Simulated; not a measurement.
In doubt: masses and optical values from hybrid runs of this build are listed as unsure (in some of the runs), which bears on the screening that GW takes from such a start.

Two G0W0 runs on SnF4 (I4/mmm).

```xyz
5
Lattice="-2.0250 2.0250 3.9650 2.0250 -2.0250 3.9650 2.0250 2.0250 -3.9650" Properties=species:S:1:pos:R:3 pbc="T T T"
Sn    0.0000    0.0000    0.0000
F     0.0000    0.0000    1.8794
F     0.0000    0.0000    6.0506
F     0.0000    2.0250    0.0000
F     2.0250    0.0000    0.0000
```

The cell and positions come from the Crystallography Open Database and are kept as given unless a step says otherwise. PAW set soft_2, made with PBE.

The first (start PBE, 6×6×6 mesh, 417 empty bands, screening to 200 eV, plasmon pole; 1 × NVIDIA H100 80GB HBM3 (shared by 3 runs) with 3 threads of AMD EPYC 7R13 (Zen 3), shared host) gave, on its mesh: starting gap 3.56 eV, G0W0 gap 7.07 eV, RPA ε∞ (mean) 2.36, 2.7 min.

The second gave: starting gap 6.53 eV, G0W0 gap 8.32 eV, RPA ε∞ (mean) 2.00, 3.7 min.

What was changed in the input? Choose among start, files, mesh, bands and cutoff, frequency model or another key.

Changed: start from PBE to PBE0 and frequency model from plasmon pole to contour deformation. A jump of this size in the start, with ε∞ moving the other way, marks another functional. Other changes could give like numbers; this is the one that was made.

Limits: not at the basis limit; no spin-orbit coupling.

[Paths, hosts, dates, memory and timing lines, banners, echoed tables and standing remarks are left out of the program output.]

[Logs are printed without paths, hosts, clocks, repeated set-up lines and the standing remarks that a program may print on its own settings, such as how far it seeks lower states.]

[Runs of the session that timed out or met a known fault of the program may be left out.]

[Cells called generated may have been cut or substituted from an entry of the Crystallography Open Database or the Materials Project.]

[Hosts, paths, dates, database ids (printed as entryN), source tags and the programs' standing remarks are cut or masked in the printed files.]
